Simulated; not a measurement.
# BeSe (F-43m): least direct gap against volume

The cell of BeSe (F-43m) is scaled evenly and the response computed anew at each volume, on one mesh.

The structure is cubic, space group F-43m (No. 216). The conventional cell has a = 5.070 Å, b = 5.070 Å, c = 5.070 Å, α = 90.00°, β = 90.00°, γ = 90.00°. Se on site c has 4 Be at 2.20 Å as nearest neighbours. Be on site a is surrounded by 4 Se at 2.20 Å.

Method: PBE, independent particles, k-mesh 8×8×8 with interpolation inside its cells, Gaussian parameter 0.1 eV.

Launch of the response step: `dft run input.yaml --threads 4 --pin off --max-ram 8192MiB --backend cpu --events-out ev --progress --plain --runs-dir out`. The series took 83 s in all, on 4 threads of AMD EPYC (Zen 3) (shared host).

```
V/V₀  V (Å³, primitive cell)  least direct gap (eV)
0.94                   30.63                  4.989
0.96                   31.28                  4.999
0.98                   31.93                  4.851
1.00                   32.58                  4.695
1.02                   33.23                      ?
1.04                   33.88                  4.398
1.06                   34.54                  4.258
```

For small changes the quantity should be close to linear in ln V.

Working, on the rows shown:

| x = ln(V/V₀) | y = least direct gap |
| --- | --- |
| -0.0618754 | 4.989 |
| -0.040822 | 4.999 |
| -0.0202027 | 4.851 |
| 0 | 4.695 |
| 0.0392207 | 4.398 |
| 0.0582689 | 4.258 |

Means: x̄ = -0.0042351, ȳ = 4.6983. Σ(x − x̄)(y − ȳ) = -0.07078, Σ(x − x̄)² = 0.01073. Slope = -0.07078 / 0.01073 = -6.597; intercept = ȳ − slope · x̄ = 4.6704. The line misses the rows shown by up to 0.09 eV, in a bent pattern, so a parabola y = c₀ + c₁x + c₂x² is fitted. The sums Σx = -0.025410484, Σx² = 0.01083668, Σx³ = -5.4996727e-05, Σx⁴ = 3.1495593e-05, Σy = 28.19, Σxy = -0.19016717 and Σx²y = 0.050633484 in the three normal equations give c₀ = 4.722, c₁ = -6.621, c₂ = -28.61; the parabola misses the rows by at most 0.054 eV.

Q: Predict the last column of the withheld row from the fit.

A: At x = 0.019803 the parabola gives y = 4.5796 eV. The run gave 4.544 eV, so the interpolation is off by 0.036 eV, 5 % of the range in the table.

Between the rows on either side of x = 0 the slope is (4.544 − 4.851) / (0.019803 − (-0.020203)) = -7.674. That is a volume deformation potential of -7.7 eV: the least direct gap on this mesh widens by 77 meV for each per cent of compression. The slopes between neighbouring rows jump (0.47, -7.2, -7.7, -7.6, -7.5, -7.3), which marks a change of the band edge or numerical noise, so this slope is rough. The cell comes from an older database entry, whose edges can be off by a per cent or so. PBE gaps are as a rule too small. Spin-orbit coupling is left out.

[Logs are printed without paths, hosts, clocks, repeated set-up lines and the standing remarks that a program may print on its own settings, such as how far it seeks lower states.]
